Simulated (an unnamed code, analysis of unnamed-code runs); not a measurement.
# SrCl2(110): segregation of V_Sr

How does the energy of V_Sr change with depth under the (110) face of SrCl2? Model: a cell of 48 host atoms with 1 Sr taken out, a symmetric slab with vacuum.

Program: the unnamed code. Level of theory: plane-wave PAW DFT, PBEsol and HSE06; a slab with vacuum, neutral defects. Results are calculated unless marked as measured.

This is a report of a sequence of runs, with most program output left out.

In doubt: a hybrid run on one k-point (step 6), which bears on gaps, levels and energies; the hybrid run may have settled on a false gap or state (unnamed code), so the values of those runs are not to be relied on.

## Step 1: Set-up

The cell holds 47 atoms: 15 Sr and 32 Cl. Cell: a = 9.899 Å, b = 13.999 Å, c = 20.000 Å, α = 90.0°, β = 90.0°, γ = 90.0°. It derives from SrCl2 (space group Fm-3m), repeated 2×2×1. Vacuum lies along c. Nearest the centre at fractional (0.500, 0.499, 0.666): Cl41 at 2.83 Å, Cl36 at 2.83 Å, Cl42 at 3.00 Å, Cl19 at 3.00 Å, Cl33 at 3.01 Å, Cl9 at 3.01 Å, Sr28 at 4.69 Å, Sr4 at 4.70 Å.

Coordinates:

```xyz
47
Lattice="0.0000 9.8988 0.0000 -13.9990 0.0000 0.0000 0.0000 0.0000 20.0000" Properties=species:S:1:pos:R:3
Sr   -0.0062    0.0005    8.5894
Sr    0.0189   -0.0013   13.3174
Sr   -3.5123    2.4720    6.6676
Sr   -3.4871    2.4741   11.3972
Cl   -1.8430   -0.0034    6.3065
Cl   -1.7754   -0.0016   11.1297
Cl   -1.6513    2.4757   13.6808
Cl   -1.7190    2.4724    8.8572
Cl   -5.3130    2.4739   13.6842
Cl   -5.3019    2.4751    8.8607
Cl   -5.1812   -0.0021    6.3041
Cl   -5.1926   -0.0008   11.1236
Sr   -7.0067    0.0005    8.5898
Sr   -6.9791    0.0029   13.3195
Sr  -10.5119    2.4768    6.6660
Sr  -10.4846    2.4770   11.3955
Cl   -8.8434    0.0003    6.3057
Cl   -8.7739    0.0026   11.1303
Cl   -8.6504    2.4791   13.6786
Cl   -8.7178    2.4745    8.8554
Cl  -12.3116    2.4723   13.6829
Cl  -12.2997    2.4773    8.8606
Cl  -12.1820    0.0033    6.3012
Cl  -12.1916    0.0015   11.1219
Sr   -0.0040    4.9493    8.5899
Sr    0.0195    4.9481   13.3197
Sr   -3.5119    7.4205    6.6674
Sr   -3.4866    7.4229   11.3959
Cl   -1.8406    4.9464    6.3087
Cl   -1.7719    4.9471   11.1282
Cl   -1.6503    7.4202   13.6790
Cl   -1.7192    7.4231    8.8574
Cl   -5.3119    7.4272   13.6831
Cl   -5.3014    7.4212    8.8604
Cl   -5.1782    4.9467    6.3023
Cl   -5.1897    4.9491   11.1297
Sr   -7.0047    4.9495    8.5913
Sr  -10.5107    7.4255    6.6645
Sr  -10.4839    7.4267   11.3939
Cl   -8.8408    4.9523    6.3090
Cl   -8.7707    4.9513   11.1272
Cl   -8.6501    7.4254   13.6780
Cl   -8.7187    7.4265    8.8554
Cl  -12.3113    7.4272   13.6805
Cl  -12.3010    7.4236    8.8568
Cl  -12.1798    4.9487    6.2983
Cl  -12.1881    4.9521   11.1284
```

The cell's shortest repeat is 9.9 Å.

## Step 2: The clean slab

The slab is cut stoichiometric, symmetric and without a dipole, at the in-plane lattice of the database's bulk structure, and all its atoms relax. Miller indices refer to pymatgen's conventional standard cell, whose axes can be ordered otherwise than in the space-group symbol.

Input file slab/input.yaml:

```yaml
crystal:
  lattice:
    - [0.0, 4.94939, 0.0]
    - [-6.999495, 0.0, 0.0]
    - [0.0, 0.0, 20.0]
  atoms:
    - { symbol: Sr, position: [0.0, 0.0, 0.4381326] }
    - { symbol: Sr, position: [0.0, 0.0, 0.6856021] }
    - { symbol: Sr, position: [0.5, 0.5, 0.3143979] }
    - { symbol: Sr, position: [0.5, 0.5, 0.5618674] }
    - { symbol: Cl, position: [0.0, 0.25, 0.3143979] }
    - { symbol: Cl, position: [0.0, 0.25, 0.5618674] }
    - { symbol: Cl, position: [0.5, 0.25, 0.6856021] }
    - { symbol: Cl, position: [0.5, 0.25, 0.4381326] }
    - { symbol: Cl, position: [0.5, 0.75, 0.6856021] }
    - { symbol: Cl, position: [0.5, 0.75, 0.4381326] }
    - { symbol: Cl, position: [0.0, 0.75, 0.3143979] }
    - { symbol: Cl, position: [0.0, 0.75, 0.5618674] }
basis:
  ecutwfc: 420
  xc_grid: 2
hamiltonian:
  xc: pbesol
  pseudopotentials: { kind: paw, paw: { folder: soft_1 }, xc_functional: pbe }
kpoints:
  mp_grid: { grid: [2, 2, 1] }
scf:
  occupations: { method: fermi_dirac, width: 0.01 }
  max_iter: 100
relax:
  f_tol: 0.01
  max_steps: 100
  random_displacement: { amplitude: 0.03, seed: 2345 }
output:
  forces: true
  eigenvalues: true
```

Run with:

```console
$ dft run input.yaml --threads 32 --pin off --max-ram 84787MiB --backend cuda --events-out ev --progress --plain --runs-dir out --max-vram 78GiB
```

It took 3.5 s on 1 × NVIDIA GB200 with 32 threads of Arm Neoverse V2, shared host; peak memory 1.2 GiB.

Relaxation path:

| step | energy less that of the first step (eV) | largest force component (eV/Å) |
| --- | --- | --- |
| 1 | 0.0000 | 1.0384 |
| 2 | -0.3098 | 0.3551 |
| 3 | -0.3927 | 0.1520 |
| 4 | -0.4286 | 0.0432 |
| 5 | -0.4299 | 0.0078 |
| 6 | -0.4299 | 0.0078 |

The atoms that moved most (Å, from the sites as typed, ahead of the random displacement, the mean shift of all atoms taken out):

| atom | dx | dy | dz | length |
| --- | --- | --- | --- | --- |
| Sr3 | -0.028 | 0.001 | 0.384 | 0.385 |
| Sr2 | 0.028 | -0.001 | -0.384 | 0.385 |
| Sr4 | 0.019 | 0.000 | 0.166 | 0.167 |
| Sr1 | -0.018 | 0.001 | -0.166 | 0.167 |
| Cl12 | 0.070 | 0.000 | -0.104 | 0.125 |
| Cl10 | -0.069 | 0.000 | 0.104 | 0.125 |
| Cl5 | -0.106 | 0.000 | 0.029 | 0.110 |
| Cl7 | 0.105 | 0.001 | -0.027 | 0.108 |

With the common shift taken out, atoms move by up to 0.39 Å from the bulk-cut sites, and by up to 0.38 Å along the normal.

On a dense mesh the slab's energy differs by 3 meV an atom, so the sampling is kept; the layers are compared at one sampling, where most of this error should cancel, which was not tested.

## Step 3: Does the supercell reconstruct?

The clean supercell is relaxed from displaced atoms, since a reconstruction that only the larger cell allows would otherwise be counted to the defect.

Input file pristine.relax/input.yaml:

```yaml
crystal:
  lattice:
    - [0.0, 9.89878, 0.0]
    - [-13.99899, 0.0, 0.0]
    - [0.0, 0.0, 20.0]
  atoms:
    - { symbol: Sr, position: [8.398e-05, 0.00099906, 0.42948579] }
    - { symbol: Sr, position: [-9.899e-05, -0.00226131, 0.66605478] }
    - { symbol: Sr, position: [0.25006627, 0.25173088, 0.33325255] }
    - { symbol: Sr, position: [0.25004025, 0.24838634, 0.56980211] }
[... 38 atom lines left out ...]
    - { symbol: Cl, position: [0.75007598, 0.61726751, 0.68388777] }
    - { symbol: Cl, position: [0.75003024, 0.62378637, 0.44274867] }
    - { symbol: Cl, position: [0.74989589, 0.87871077, 0.68434458] }
    - { symbol: Cl, position: [0.75001406, 0.87968769, 0.44296198] }
    - { symbol: Cl, position: [0.50005182, 0.87091361, 0.3148294] }
    - { symbol: Cl, position: [0.49999025, 0.86973798, 0.55629888] }
basis:
  ecutwfc: 420
  xc_grid: 2
hamiltonian:
  xc: pbesol
  pseudopotentials: { kind: paw, paw: { folder: soft_1 }, xc_functional: pbe }
kpoints:
  mp_grid: { grid: [1, 1, 1] }
scf:
  occupations: { method: fermi_dirac, width: 0.01 }
  max_iter: 100
output:
  forces: true
relax:
  f_tol: 0.015
  max_steps: 80
  random_displacement: { amplitude: 0.05, seed: 2354 }
```

The job ended after 2.6 s (1 × NVIDIA GB200 with 32 threads; peak memory 1.1 GiB).

Atoms end at most 0.02 Å from the small cell's positions, so the small cell's structure is at least a local minimum.

## Step 4: The defect, layer by layer

Each layer's defect is relaxed from random displacements, at more than one total moment, because the electrons or holes left behind may pair or not. Layer 1 is shown in full.

Input file layer1_M0.relax/input.yaml:

```yaml
crystal:
  lattice:
    - [0.0, 9.89878, 0.0]
    - [-13.99899, 0.0, 0.0]
    - [0.0, 0.0, 20.0]
  atoms:
    - { symbol: Sr, position: [5.444e-05, 0.00044427, 0.42947192] }
    - { symbol: Sr, position: [-0.00012824, -0.00134738, 0.66587068] }
    - { symbol: Sr, position: [0.24972782, 0.25089692, 0.33337916] }
    - { symbol: Sr, position: [0.24993824, 0.24910001, 0.56986244] }
    - { symbol: Cl, position: [-0.00034694, 0.1316508, 0.31532606] }
    - { symbol: Cl, position: [-0.00016523, 0.12682448, 0.55648729] }
    - { symbol: Cl, position: [0.25009858, 0.11795679, 0.68404085] }
    - { symbol: Cl, position: [0.24977031, 0.12279699, 0.44286047] }
[... 35 atom lines left out ...]
    - { symbol: Cl, position: [0.75031958, 0.87944142, 0.68402723] }
    - { symbol: Cl, position: [0.74995216, 0.87870638, 0.44283956] }
    - { symbol: Cl, position: [0.49992607, 0.87004899, 0.31491642] }
    - { symbol: Cl, position: [0.50027126, 0.87064352, 0.55641828] }
basis:
  ecutwfc: 420
  xc_grid: 2
hamiltonian:
  xc: pbesol
  pseudopotentials: { kind: paw, paw: { folder: soft_1 }, xc_functional: pbe }
kpoints:
  mp_grid: { grid: [1, 1, 1] }
scf:
  occupations: { method: fermi_dirac, width: 0.01 }
  max_iter: 80
output:
  forces: true
relax:
  f_tol: 0.03
  max_steps: 90
  random_displacement: { amplitude: 0.05, seed: 2346 }
```

The job ended after 6 s (1 × NVIDIA GB200 with 32 threads; peak memory 1.3 GiB; 16 s of CPU time).

Step by step:

| step | energy less that of the first step (eV) | largest force component (eV/Å) |
| --- | --- | --- |
| 1 | 0.0000 | 0.4792 |
| 2 | -0.3672 | 0.2397 |
| 3 | -0.4382 | 0.0767 |
| 4 | -0.4361 | 0.1108 |
| 5 | -0.4493 | 0.0219 |

Relaxation step 4 was tried and not accepted.

The atoms that moved most (Å, from the sites as typed, ahead of the random displacement, the mean shift of all atoms taken out):

| atom | dx | dy | dz | length |
| --- | --- | --- | --- | --- |
| Cl42 | -0.124 | 0.256 | 0.056 | 0.290 |
| Cl19 | -0.088 | -0.257 | 0.051 | 0.276 |
| Cl33 | 0.093 | 0.249 | 0.049 | 0.271 |
| Cl9 | 0.061 | -0.245 | 0.042 | 0.256 |
| Sr37 | 0.009 | -0.002 | 0.174 | 0.174 |
| Cl18 | -0.006 | -0.002 | -0.124 | 0.125 |
| Cl12 | -0.018 | -0.001 | -0.120 | 0.121 |
| Sr4 | -0.107 | 0.031 | -0.029 | 0.115 |

The atoms nearest to the centre after the run:

| atom | distance (Å) |
| --- | --- |
| Cl36 | 2.804 |
| Cl41 | 2.818 |
| Cl9 | 3.255 |
| Cl19 | 3.270 |
| Cl33 | 3.273 |
| Cl42 | 3.288 |
| Sr37 | 4.558 |
| Sr28 | 4.615 |
| Sr4 | 4.617 |
| Sr16 | 4.627 |
| Sr39 | 4.631 |

All relaxations:

| layer | depth (Å) | moment (μB) | outcome | structures computed | largest displacement from the input (Å) | time |
| --- | --- | --- | --- | --- | --- | --- |
| 1 | 0.36 | 0 | converged | 5 | 0.29 | 6 s |
| 1 | 0.36 | 2 | converged | 12 | 0.44 | 19 s |
| 2 | 2.29 | 0 | converged | 15 | 1.48 | 11 s |
| 2 | 2.29 | 2 | converged | 9 | 0.91 | 11 s |

The relaxation ends 9.6 meV an atom lower than the displaced start, with a largest force component of 0.022 eV/Å.

## Step 5: Energies and states

Single points on the relaxed structures give the energies, all at one sampling, and show where the defect's states lie.

Input file layer2_M0.point.pbesol/input.yaml:

```yaml
crystal:
  lattice:
    - [0.0, 9.89878, 0.0]
    - [-13.99899, 0.0, 0.0]
    - [0.0, 0.0, 20.0]
  atoms:
    - { symbol: Sr, position: [0.0017361, 0.00819108, 0.42599759] }
    - { symbol: Sr, position: [-0.02834142, 0.00625073, 0.66401622] }
[... 2 atom lines left out ...]
    - { symbol: Cl, position: [-0.01676293, 0.12181363, 0.55398892] }
[... 1 atom line left out ...]
    - { symbol: Cl, position: [0.2498264, 0.1159388, 0.43457846] }
[... 1 atom line left out ...]
    - { symbol: Cl, position: [0.24971243, 0.38362328, 0.43434273] }
[... 1 atom line left out ...]
    - { symbol: Cl, position: [-0.01616673, 0.37823518, 0.55397345] }
[... 17 atom lines left out ...]
    - { symbol: Cl, position: [0.516338, 0.12186988, 0.55400787] }
[... 5 atom lines left out ...]
    - { symbol: Cl, position: [0.51554085, 0.37793788, 0.5540034] }
[... 11 atom lines left out ...]
    - { symbol: Cl, position: [0.49065418, 0.87004353, 0.56285998] }
basis:
  ecutwfc: 420
  xc_grid: 2
hamiltonian:
  xc: pbesol
  pseudopotentials: { kind: paw, paw: { folder: soft_1 }, xc_functional: pbe }
kpoints:
  mp_grid: { grid: [1, 1, 1] }
scf:
  occupations: { method: fermi_dirac, width: 0.01 }
  max_iter: 100
output:
  forces: true
  eigenvalues: true
  eigenstates: { localisation: true }
  populations: true
  write_density: true
  write_potential: true
  volumetric_format: npy
checkpoint:
  write: "../layer2_M0.point.pbesol.run"
  compress: false
  write_wavefunctions: false
  write_every: 100000
```

It took 1.9 s on 1 × NVIDIA GB200 with 32 threads; peak memory 1.5 GiB; 8.4 s of CPU time.

From eigenstates.tsv, first k-point; energies on the run's zero. The participation number counts the atoms that a state is spread over, of 47; bands count from 0.

| spin | band | energy (eV) | occupation | participation | largest share on | share |
| --- | --- | --- | --- | --- | --- | --- |
| both | 181 | -2.103 | 2.00 | 14.8 | Cl4 | 0.10 |
| both | 182 | -2.077 | 2.00 | 8.5 | Cl9 | 0.22 |
| both | 183 | -2.075 | 2.00 | 16.2 | Cl28 | 0.10 |
| both | 184 | -1.903 | 2.00 | 6.3 | Cl9 | 0.27 |
| both | 185 | -1.610 | 2.00 | 8.7 | Cl4 | 0.14 |
| both | 186 | -1.516 | 2.00 | 8.3 | Cl34 | 0.15 |
| both | 187 | 0.193 | 0.00 | 3.2 | Cl18 | 0.38 |
| both | 188 | 2.876 | 0.00 | 25.3 | Cl8 | 0.06 |
| both | 189 | 3.357 | 0.00 | 21.2 | Sr14 | 0.13 |
| both | 190 | 3.455 | 0.00 | 22.5 | Sr39 | 0.12 |
| both | 191 | 3.535 | 0.00 | 13.2 | Sr2 | 0.11 |

Under PBEsol, periodic cell with vacuum at the zone centre alone, the highest filled state is spread over 8 of 47 atoms, and the lowest empty one, 1.71 eV above it, is spread over 3 of 47 atoms.

Against the clean slab and Sr (fcc):

| layer | depth (Å) | total moment (μB) | formation energy (eV) | against the deepest layer (eV) |
| --- | --- | --- | --- | --- |
| 1 | 0.36 | 0 | 9.17 | 1.02 |
| 1 | 0.36 | 2 | 8.93 | 0.77 |
| 2 | 2.29 | 0 | 8.16 | 0.00 |
| 2 | 2.29 | 2 | 9.25 | 1.09 |

## Step 6: The same structures under HSE06

HSE06 on the same structures tests whether the order of the layers belongs to the functional.

layer2_M0.point.hse06/input.yaml, as its differences from layer2_M0.point.pbesol/input.yaml of step 5:

```diff
@@ -26,4 +26,4 @@
 hamiltonian:
-  xc: pbesol
-  pseudopotentials: { kind: paw, paw: { folder: soft_1 }, xc_functional: pbe }
+  xc: hse06
+  pseudopotentials: { kind: paw, paw: { folder: soft_1 } }
 kpoints:
@@ -32,3 +32,3 @@
   occupations: { method: fermi_dirac, width: 0.01 }
-  max_iter: 100
+  max_iter: 80
 output:
@@ -38,7 +38,4 @@
   populations: true
-  write_density: true
-  write_potential: true
-  volumetric_format: npy
 checkpoint:
-  write: "../layer2_M0.point.pbesol.run"
+  write: "../layer2_M0.point.hse06.run"
   compress: false
```

Wall time 12 s (1 × NVIDIA GB200 with 32 threads); peak memory 2 GiB; 33 s of CPU time.

Against the clean slab; the energies still hold the atoms taken out or put in:

| layer | depth (Å) | total moment (μB) | energy over the clean slab (eV) | against the deepest layer (eV) |
| --- | --- | --- | --- | --- |
| 1 | 0.36 | 0 | 3557.60 | 1.90 |
| 1 | 0.36 | 2 | 3556.64 | 0.94 |
| 2 | 2.29 | 0 | 3555.70 | 0.00 |
| 2 | 2.29 | 2 | 3557.28 | 1.58 |

The highest layer obtained now stands +0.94 eV from the deepest, against +0.77 eV before.

## Step 7: Outcome

```json
{"highest less deepest of the layers obtained (PBEsol)": "0.77 eV", "layer of the lowest energy (PBEsol), structures unlike": "2", "highest less deepest of the layers obtained (HSE06)": "0.94 eV", "layer of the lowest energy (HSE06), structures unlike": "2"}
```

What this shows: Under PBEsol V_Sr is 0.77 eV higher in layer 1 than in layer 2, 2.3 Å down. But host atoms moved by over 1.2 Å in layer 2 at 0 μB (1.5 Å): the surface or the defect's shell rebuilt itself there, so the layers are not compared like for like and these differences are no segregation energies. The lowest spin state changes with depth: 2 μB in layer 1 and 0 μB in layer 2. The functionals give the same layer as lowest. The clean slab's gap at this sampling is 4.66 eV. Limits: neutral states alone; one site a layer, which need not be the same crystallographic site in every layer, at most four layers; one defect on one side of the slab, 9.9 Å from its images and with no dipole correction; the deepest layer of so thin a slab is not yet bulk, and the thickness was not varied; the in-plane lattice is the database's, not relaxed here; no adsorbates, no temperature.

[Logs are printed without paths, hosts, clocks, repeated set-up lines and the standing remarks that a program may print on its own settings, such as how far it seeks lower states.]

[Hosts, paths, dates, database ids (printed as entryN), source tags and the programs' standing remarks are cut or masked in the printed files.]

[Maps of the electrostatic potential energy from the unnamed code leave out the sawtooth potential of an applied field or a dipole correction, so their vacuum need not be flat.]
